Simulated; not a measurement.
# Tc of V (Im-3m) from its phonons, part 2 of 2

Each step names its level of theory.

So far, log mean phonon energy ħω_log (meV): step 2 (electron–phonon run: PseudoDojo files) 18.9.

### Step 3. Coupling and resistivity: finite displacements

Finite displacements in a supercell are the other road to force constants and couplings; here with the base functional.

This step: DFT PBE, scalar-relativistic, plane waves, PAW.

File input.yaml:

```yaml
crystal:
  lattice:
    - [-1.4979649433, 1.4979649433, 1.4979649433]
    - [1.4979649433, -1.4979649433, 1.4979649433]
    - [1.4979649433, 1.4979649433, -1.4979649433]
  atoms:
    - { symbol: V, position: [0.0, 0.0, 0.0] }
kpoints:
  mp_grid: { grid: [12, 12, 12] }
hamiltonian:
  xc: pbe
scf:
  occupations: { method: methfessel_paxton, width: 0.2 }
output:
  eigenvalues: true
phonons:
  method: fd
  supercell: [3, 3, 3]
  temperatures: { t_max: 1000, t_step: 50 }
  qpath:
    path:
      - [[0.0, 0.0, 0.0], [0.5, -0.5, 0.5], [0.0, 0.0, 0.5], [0.0, 0.0, 0.0], [0.25, 0.25, 0.25], [0.5, -0.5, 0.5]]
      - [[0.25, 0.25, 0.25], [0.0, 0.0, 0.5]]
    npoints: 10
  electrical_resistivity:
    mesh: [16, 16, 16]
    temperatures: [20.0, 50.0, 80.0, 100.0, 150.0, 200.0, 273.0, 300.0, 400.0, 500.0, 600.0, 800.0]
  superconductivity: { mesh: [16, 16, 16], eliashberg_equations: false }
```

Command:

```console
> dft run input.yaml --threads 4 --pin off --max-ram 10240MiB --backend cpu --events-out ev --progress --plain --runs-dir out
```

Numbers of over 12 decimals in the logs are rounded to 6 here.

Output:

```text
[...]
Crystal: 27 atoms, lattice volume = 363.018 Å³
Basis set: ecut = 420 eV, 7011 PW (Γ), exchange–correlation on 108×108×108 points (8 copies of the dense FFT grid, shifted against one another)
Bands: 297, of which v1, the nominal top of the filled ones, is band 176 counted from 1 (175 counted from 0)
Symmetry: 1296 space group operations
k-points: 8 of 64
[...]
SCF iter   1: F=—  HF=-78634.934125 eV  |F-HF|=—  |Δ(HF+E_count)|=         —  Δρ=7.05e-8  dr2=5.99e-12  ethr=1.00e-12  ⟨swp⟩=3.0  Hψ=5318  notcnv=0
[...]
SCF iter   2: F=-78634.934125 eV  HF=-78634.934125 eV  |F-HF|=2.91e-11  |Δ(HF+E_count)|=  1.46e-11  S|Δr|=    0.00e0  Δρ=3.32e-8  dr2=1.41e-12  ethr=1.00e-12  ⟨swp⟩=3.2  Hψ=4259  notcnv=0
SCF 1 converged in 2 iterations: F = -78634.934125 eV  dr2 = 1.41e-12
[...]
Symmetry: 8 space group operations
k-points: 13 of 64 (time reversal used)
iter 1 solved again at ethr=1.16e-7 eV; its pass at ethr=3.10e-3 eV (dr2=4.06e-4 eV) is discarded
[...]
SCF iter   8: F=-78634.934109 eV  HF=-78634.934109 eV  |F-HF|=0.00e0  |Δ(HF+E_count)|=    0.00e0  S|Δr|=    0.00e0  Δρ=1.58e-8  dr2=1.71e-12  ethr=1.00e-12  ⟨swp⟩=3.2  Hψ=8605  notcnv=0
SCF 2 converged in 8 iterations: F = -78634.934109 eV  dr2 = 1.71e-12
[...]
Crystal: 1 atoms, lattice volume = 13.445 Å³
Basis set: ecut = 420 eV, 249 PW (Γ), exchange–correlation on 36×36×36 points (8 copies of the dense FFT grid, shifted against one another)
Bands: 11, of which v1, the nominal top of the filled ones, is band 7 counted from 1 (6 counted from 0)
Symmetry: 48 space group operations
k-points: 72 of 1728
[...]
SCF iter   1: F=—  HF=-2912.404950 eV  |F-HF|=—  |Δ(HF+E_count)|=         —  Δρ=4.73e-3  dr2=8.40e-4  ethr=1.77e-3  ⟨swp⟩=4.1  Hψ=3995  notcnv=0
[...]
SCF iter   6: F=-2912.404968 eV  HF=-2912.404968 eV  |F-HF|=2.09e-11  |Δ(HF+E_count)|=   4.17e-9  S|Δr|=    0.00e0  Δρ=1.04e-6  dr2=5.14e-11  ethr=1.00e-12  ⟨swp⟩=1.9  Hψ=2356  notcnv=0
SCF 3 converged in 6 iterations: F = -2912.404968 eV  dr2 = 5.14e-11
[...]
NSCF: frozen V_eff on 72 k-points
[...]
SCF converged after 2 iterations
[...]
Free energy (F): -78634.934125 eV
[...]
Internal energy: -78634.843019 eV  (E = F + TS)
E sigma→0 (E₀):  -78634.911348 eV
Entropy (-TS):   -0.091106 eV (-3.374 meV/atom)
Fermi energy:    16.564644 eV
[...]
--- Band table (eV; the first three rows and the last of 8) ---
  k-point 0: bands = [... 172 lower, 16.7022, 16.7022, 16.7022, 16.7022, 16.7022, 16.7022, 16.7022, 16.7022, ... 117 higher]
  k-point 1: bands = [... 172 lower, 16.3504, 16.4447, 16.4447, 16.5520, 16.7707, 16.7707, 16.7707, 16.7707, ... 117 higher]
  k-point 2: bands = [... 172 lower, 16.5071, 16.5071, 16.5394, 16.5394, 16.5394, 16.5394, 16.5572, 16.5572, ... 117 higher]
  k-point 7: bands = [... 172 lower, 16.3221, 16.3221, 16.3221, 16.3221, 17.0173, 17.0173, 17.0173, 17.0173, ... 117 higher]
--- Phonons: 1 displaced member + reference (amplitude 0.0025 Å, Σ member SCF iterations 8) ---
  symmetry images taken by strict's conditions (phonons.symmetry_images: auto; settled by the scattering of the electrons by the phonons, which is asked for)
  ASR residual: 2.300e-5 → 0.000e0 eV/Å²; symmetrization residual: 1.776e-15 eV/Å²
  largest component of a force at the reference: 3.3e-28 eV/Å
  ASR residual per site (eV/Å²): 2.30e-5
  Γ frequencies (cm⁻¹): 0.00 0.00 0.00
[...]
--- Electrical resistivity: potentials and phonons of a 3×3×3 supercell ---
[...]
at the Fermi level of each mesh (of a tensor a third of its trace):
[...]
16×16×16                     0.9291              8.1406    1.4833    1.4446          18.472
          8×8×8                     0.9664              8.0250    1.5330    1.5083          18.536
          4×4×4                     0.7100              4.8865    1.0805    1.2060          21.627
  resistivity on the deck's mesh, µΩ·cm:
[...]
20.00     1.6231e-2              no     1.6231e-2     1.6231e-2     1.6231e-2       4.3981e-2         2.1771e-2
     50.00     7.7849e-1              no     7.7849e-1     7.7849e-1     7.7849e-1        1.1428e0         8.2478e-1
     80.00      3.1204e0              no      3.1204e0      3.1204e0      3.1204e0        3.6677e0          3.1956e0
    100.00      5.1231e0              no      5.1231e0      5.1231e0      5.1231e0        5.6457e0          5.2285e0
    150.00      1.0280e1              no      1.0280e1      1.0280e1      1.0280e1        1.0666e1          1.0492e1
    200.00      1.5179e1              no      1.5179e1      1.5179e1      1.5179e1        1.5517e1          1.5504e1
    273.00      2.1942e1              no      2.1942e1      2.1942e1      2.1942e1        2.2344e1          2.2425e1
    300.00      2.4370e1              no      2.4370e1      2.4370e1      2.4370e1        2.4822e1          2.4910e1
    400.00      3.3184e1              no      3.3184e1      3.3184e1      3.3184e1        3.3884e1          3.3926e1
    500.00      4.1843e1              no      4.1843e1      4.1843e1      4.1843e1        4.2871e1          4.2778e1
    600.00      5.0426e1              no      5.0426e1      5.0426e1      5.0426e1        5.1851e1          5.1549e1
    800.00      6.7412e1              no      6.7412e1      6.7412e1      6.7412e1        6.9875e1          6.8880e1
[...]
vibrations of 27 cells: unjudged by the run; compare a larger repeat
[...]
--- Superconductivity: potentials and phonons of a 3×3×3 supercell ---
[...]
mesh         λ    ħω_log (meV)  μ* declared at (meV)
       16×16×16    1.4833          18.472               20.926
          8×8×8    1.5330          18.536               20.921
          4×4×4    1.0805          21.627               22.588
  λ by the species' shares of the modes' patterns: V 1.4833
[...]
0.08     25.615        28.753             -             -             -             -              -
      0.10     24.177        26.881             -             -             -             -              -
      0.12     22.740        25.073             -             -             -             -              -
      0.13     22.022        24.190             -             -             -             -              -
      0.14     21.306        23.321             -             -             -             -              -
      0.16     19.877        21.617             -             -             -             -              -
      0.20     17.051        18.344             -             -             -             -              -
[...]
vibrations of 27 cells: unjudged by the run; compare a larger repeat
[...]
```

Wall time 83 s (4 threads of Arm Neoverse V2, shared host); peak memory 2.9 GiB; 5.2 min of CPU time.

Numbers from this step:

```
volume per atom                                   : 13.45 Å³
zero point energy                                 : 0.03017 eV/cell
highest frequency, solved or plainly interpolated : 222.2 cm⁻¹
Debye temperature (second moment)                 : 307 K
resistivity at 300 K                              : 24.37 μΩ cm
coupling constant λ                               : 1.483
density of states at the Fermi level              : 0.9291 states/eV a spin and cell
log mean phonon energy ħω_log                     : 18.47 meV
transport coupling constant λ_tr                  : 1.445, 1.445, 1.445 (xx, yy, zz)
Drude plasma energy                               : 8.141, 8.141, 8.141 eV (xx, yy, zz)
resistivity times mean free path                  : 3.441, 3.441, 3.441 × 10⁻¹⁶ Ω m² (xx, yy, zz)
second-moment phonon energy ħω₂                   : 20.93 meV
coupling λ by branch                              : 0.64, 0.484, 0.36 (branches by rank of frequency)
```

Transition temperatures:

```csv
μ*,McMillan Tc (K),Allen–Dynes Tc (K)
0.08,25.6,28.8
0.1,24.2,26.9
0.12,22.7,25.1
0.13,22,24.2
0.14,21.3,23.3
0.16,19.9,21.6
0.2,17.1,18.3
```

### Step 4. Coupling and resistivity: r2SCAN at its own relaxed cell

The functional sets the lattice constant, the bands and the force constants.

This step: DFT r2SCAN, scalar-relativistic, plane waves, PAW.

input.yaml: that of step 3 with these lines changed.

```diff
@@ -2,5 +2,5 @@
   lattice:
-    - [-1.4979649433, 1.4979649433, 1.4979649433]
-    - [1.4979649433, -1.4979649433, 1.4979649433]
-    - [1.4979649433, 1.4979649433, -1.4979649433]
+    - [-1.489979479, 1.489979479, 1.489979479]
+    - [1.489979479, -1.489979479, 1.489979479]
+    - [1.489979479, 1.489979479, -1.489979479]
   atoms:
@@ -10,3 +10,3 @@
 hamiltonian:
-  xc: pbe
+  xc: r2scan
 scf:
@@ -16,4 +16,4 @@
 phonons:
-  method: fd
-  supercell: [3, 3, 3]
+  method: dfpt
+  qmesh: [3, 3, 3]
   temperatures: { t_max: 1000, t_step: 50 }
```

Output:

```text
[...]
Crystal: 1 atoms, lattice volume = 13.231 Å³
Basis set: ecut = 500 eV, 321 PW (Γ), exchange–correlation on 100×100×100 points (125 copies of the dense FFT grid, shifted against one another)
Bands: 11, of which v1, the nominal top of the filled ones, is band 7 counted from 1 (6 counted from 0)
Symmetry: 48 space group operations
k-points: 163 of 1728 (irreducible under 8 space group operations, time reversal used)
[...]
SCF iter   1: F=—  HF=-2917.030919 eV  |F-HF|=—  |Δ(HF+E_count)|=         —  Δρ=1.74e-2  dr2=2.97e-2  dr2_τ=2.03e-2  ethr=1.77e-3  ⟨swp⟩=4.3  Hψ=9143  notcnv=0
[...]
SCF iter   8: F=-2917.058394 eV  HF=-2917.058394 eV  |F-HF|=4.55e-13  |Δ(HF+E_count)|=  4.51e-10  S|Δr|=    0.00e0  Δρ=1.07e-7  dr2=1.11e-12  dr2_τ=1.54e-13  ethr=1.00e-12  ⟨swp⟩=3.7  Hψ=7132  notcnv=0
SCF 1 converged in 8 iterations: F = -2917.058394 eV  dr2 = 1.11e-12
[...]
DFPT response loops at Γ: preconditioner auto → Kerker (q_TF=auto, 2.720 Å⁻¹) (partly filled bands, converged f_vac=0.000); β = 1.00, the filter's whole step (`scf.mixing.beta` (0.50) is not read by the response loops under this deck's `scf.mixing.preconditioner`; to damp them name `kerker` or `kerker_dos`, under which they read `scf.mixing.beta`, and type it under 1.00, their step now; both keys bind the ground state too); Broyden in place of MSR1
[...]
k-points: 72 of 1728
SCF iter   1: F=—  HF=-2917.030920 eV  |F-HF|=—  |Δ(HF+E_count)|=         —  Δρ=1.74e-2  dr2=2.98e-2  dr2_τ=2.03e-2  ethr=1.77e-3  ⟨swp⟩=4.3  Hψ=4048  notcnv=0
[...]
SCF iter   8: F=-2917.058394 eV  HF=-2917.058394 eV  |F-HF|=0.00e0  |Δ(HF+E_count)|=  4.44e-10  S|Δr|=    0.00e0  Δρ=1.05e-7  dr2=1.07e-12  dr2_τ=1.57e-13  ethr=1.00e-12  ⟨swp⟩=1.0  Hψ=2350  notcnv=0
SCF 2 converged in 8 iterations: F = -2917.058394 eV  dr2 = 1.07e-12
[...]
SCF converged after 8 iterations
[...]
Free energy (F): -2917.058394 eV
[...]
Internal energy: -2917.056463 eV  (E = F + TS)
E sigma→0 (E₀):  -2917.057912 eV
Entropy (-TS):   -0.001931 eV (-1.931 meV/atom)
Fermi energy:    16.800905 eV
[...]
--- Band table (eV; the first three rows and the last of 163) ---
  k-point 0: bands = [... 3 lower, -21.5962, 9.7129, 17.2950, 17.2950, 17.2950, 19.5211, 19.5211, 38.3021]
  k-point 1: bands = [... 3 lower, -21.5968, 10.0097, 17.1671, 17.2613, 17.5054, 19.3787, 19.5294, 37.7445]
  k-point 2: bands = [... 3 lower, -21.5983, 10.8422, 16.8319, 17.0874, 18.1065, 19.1549, 19.5640, 36.1556]
  k-point 162: bands = [... 3 lower, -22.2648, 13.6174, 13.6174, 20.7767, 20.7767, 20.7767, 27.6657, 27.6657]
--- Phonons (Γ-DFPT): 1 representative perturbation + reference, on 163 of 1728 k-points (Σ response iterations 8) ---
  k mesh reduced under 8 symmetry operations, with k and −k counted as one. Each operation leaves every solved perturbation unchanged. A smaller set is not considered because the functional reads the kinetic-energy density
  ASR residual: 3.677e-5 → 0.000e0 eV/Å²; symmetrization residual: 6.048e-21 eV/Å²
  ASR residual per site (eV/Å²): 3.68e-5
  Γ frequencies (cm⁻¹): 0.00 0.00 0.00
--- Phonons (arbitrary-q DFPT): 4 irreducible q on the 3×3×3 mesh ---
[...]
interpolated dispersion: 62 rows × 3 modes
[...]
--- Electrical resistivity: potentials and phonons of a 3×3×3 supercell ---
[...]
at the Fermi level of each mesh (of a tensor a third of its trace):
[...]
16×16×16                     0.8712              8.3091    1.7738    1.7179          17.414
          8×8×8                     0.9094              8.2735    1.8515    1.8143          17.299
          4×4×4                     0.6377              5.1220    1.1866    1.3079          21.271
  resistivity on the deck's mesh, µΩ·cm:
[...]
20.00     2.7648e-2              no     2.7648e-2     2.7648e-2     2.7648e-2       7.9470e-2         3.5730e-2
     50.00     9.7195e-1              no     9.7195e-1     9.7195e-1     9.7195e-1        1.4494e0          1.0286e0
     80.00      3.6594e0              no      3.6594e0      3.6594e0      3.6594e0        4.3265e0          3.7244e0
    100.00      5.9248e0              no      5.9248e0      5.9248e0      5.9248e0        6.5569e0          5.9981e0
    150.00      1.1746e1              no      1.1746e1      1.1746e1      1.1746e1        1.2216e1          1.1877e1
    200.00      1.7284e1              no      1.7284e1      1.7284e1      1.7284e1        1.7695e1          1.7488e1
    273.00      2.4943e1              no      2.4943e1      2.4943e1      2.4943e1        2.5418e1          2.5252e1
    300.00      2.7696e1              no      2.7696e1      2.7696e1      2.7696e1        2.8222e1          2.8044e1
    400.00      3.7691e1              no      3.7691e1      3.7691e1      3.7691e1        3.8483e1          3.8174e1
    500.00      4.7507e1              no      4.7507e1      4.7507e1      4.7507e1        4.8652e1          4.8118e1
    600.00      5.7234e1              no      5.7234e1      5.7234e1      5.7234e1        5.8801e1          5.7964e1
    800.00      7.6492e1              no      7.6492e1      7.6492e1      7.6492e1        7.9136e1          7.7440e1
[...]
vibrations of 27 cells: unjudged by the run; compare a larger repeat
[...]
--- Superconductivity: potentials and phonons of a 3×3×3 supercell ---
[...]
mesh         λ    ħω_log (meV)  μ* declared at (meV)
       16×16×16    1.7738          17.414               20.469
          8×8×8    1.8515          17.299               20.380
          4×4×4    1.1866          21.271               22.343
  λ by the species' shares of the modes' patterns: V 1.7738
[...]
0.08     27.937        32.617             -             -             -             -              -
      0.10     26.621        30.690             -             -             -             -              -
      0.12     25.300        28.846             -             -             -             -              -
      0.13     24.638        27.950             -             -             -             -              -
      0.14     23.975        27.070             -             -             -             -              -
      0.16     22.648        25.352             -             -             -             -              -
      0.20     19.998        22.062             -             -             -             -              -
[...]
vibrations of 27 cells: unjudged by the run; compare a larger repeat
[...]
```

Wall time 1.9 min (4 threads); peak memory 2.4 GiB.

Numbers from this step:

| Item | Value |
| --- | --- |
| volume per atom | 13.23 Å³ |
| zero point energy | 0.03028 eV/cell |
| highest frequency, solved or plainly interpolated | 227.2 cm⁻¹ |
| Debye temperature (second moment) | 310 K |
| resistivity at 300 K | 27.7 μΩ cm |
| coupling constant λ | 1.774 |
| density of states at the Fermi level | 0.8712 states/eV a spin and cell |
| log mean phonon energy ħω_log | 17.41 meV |
| transport coupling constant λ_tr | 1.718, 1.718, 1.718 (xx, yy, zz) |
| Drude plasma energy | 8.309, 8.309, 8.309 eV (xx, yy, zz) |
| resistivity times mean free path | 3.432, 3.432, 3.432 × 10⁻¹⁶ Ω m² (xx, yy, zz) |
| second-moment phonon energy ħω₂ | 20.47 meV |
| coupling λ by branch | 0.814, 0.562, 0.398 (branches by rank of frequency) |

Transition temperatures:

```csv
μ*,McMillan Tc (K),Allen–Dynes Tc (K)
0.08,27.9,32.6
0.1,26.6,30.7
0.12,25.3,28.8
0.13,24.6,27.9
0.14,24,27.1
0.16,22.6,25.4
0.2,20,22.1
```

The Eliashberg function α²F by phonon energy; read off at these points:

```csv
phonon energy (meV),α²F,α²F tr
1.0,4.7e-5,0
2.0,7.8e-4,1.4e-4
3.0,0.00499,7.9e-4
4.0,0.0186,0.00452
5.0,0.0359,0.0131
6.0,0.0810,0.0432
7.0,0.201,0.152
8.0,0.239,0.209
9.0,0.299,0.283
10.0,0.279,0.270
11.0,0.287,0.280
12.0,0.296,0.291
13.0,0.307,0.302
14.0,0.327,0.323
15.0,0.346,0.341
16.0,0.380,0.376
17.0,0.420,0.421
18.0,0.490,0.497
19.0,0.666,0.738
20.0,0.936,1.09
21.0,1.30,1.51
21.5,1.56,1.75
22.0,1.43,1.50
23.0,0.890,0.929
24.0,1.18,0.975
25.0,1.13,0.990
25.6,1.30,1.19
26.0,1.16,1.15
27.0,1.52,1.42
27.6,2.28,2.15
28.0,1.74,1.67
29.0,0.6,0.561
30.0,0.237,0.227
31.0,0.221,0.183
32.0,0.0920,0.0602
```

The coupling constant from the curve is λ = 1.8; modes below 21.0 meV give half. Distinct peaks of the Eliashberg function α²F (α²F) stand at 21.5 and 27.6 meV; the one at 27.6 meV is strongest.

### Step 5. Results

* meshes: q 3×3×3, k 12×12×12, scattering 16×16×16
* coupling constant λ: 1.77
* log mean phonon energy ħω_log: 17.4 meV
* Allen–Dynes Tc at μ* = 0.1: 30.7 K
* Allen–Dynes Tc at μ* = 0.13: 27.9 K

**Reading.** In the last run (r2SCAN, q 3×3×3, k 12×12×12, scattering 16×16×16), with λ = 1.8 and ħω_log = 17.4 meV, Tc at μ* = 0.13 is 25 K by McMillan's formula and 28 K by Allen and Dynes's. Measured: transition temperature: 5.4 K (bulk, normal pressure; review of measurements; quoted in “Assembling the puzzle of superconducting elements: A Review”, 2005, arxiv:cond-mat/0410302). At μ* = 0.13 the calculation gives 28 K, far above it. These runs do not show the cause; candidates are the relaxed cell, a larger μ*, spin fluctuations and the meshes. Raising μ* from 0.10 to 0.16 lowers the Allen–Dynes value from 31 to 25 K. By the run's own test λ is not converged in the fine mesh: it moves by 4 % between the two finest. The run's transport test calls it not converged in the mesh; ρ(300 K) moves by 7 % in the component that moves most. These meshes are coarse. Over the runs, λ takes the values 1.45, 1.48 and 1.77, in the order shown. μ* is a typed number, phonons are harmonic, and spin fluctuations are left out; at μ* = 0.13 McMillan's formula turns 1 % in λ into about 0.86 % in Tc.

[Logs are printed without paths, hosts, clocks, repeated set-up lines and the standing remarks that a program may print on its own settings, such as how far it seeks lower states.]

[Hosts, paths, dates, database ids (printed as entryN), source tags and the programs' standing remarks are cut or masked in the printed files.]
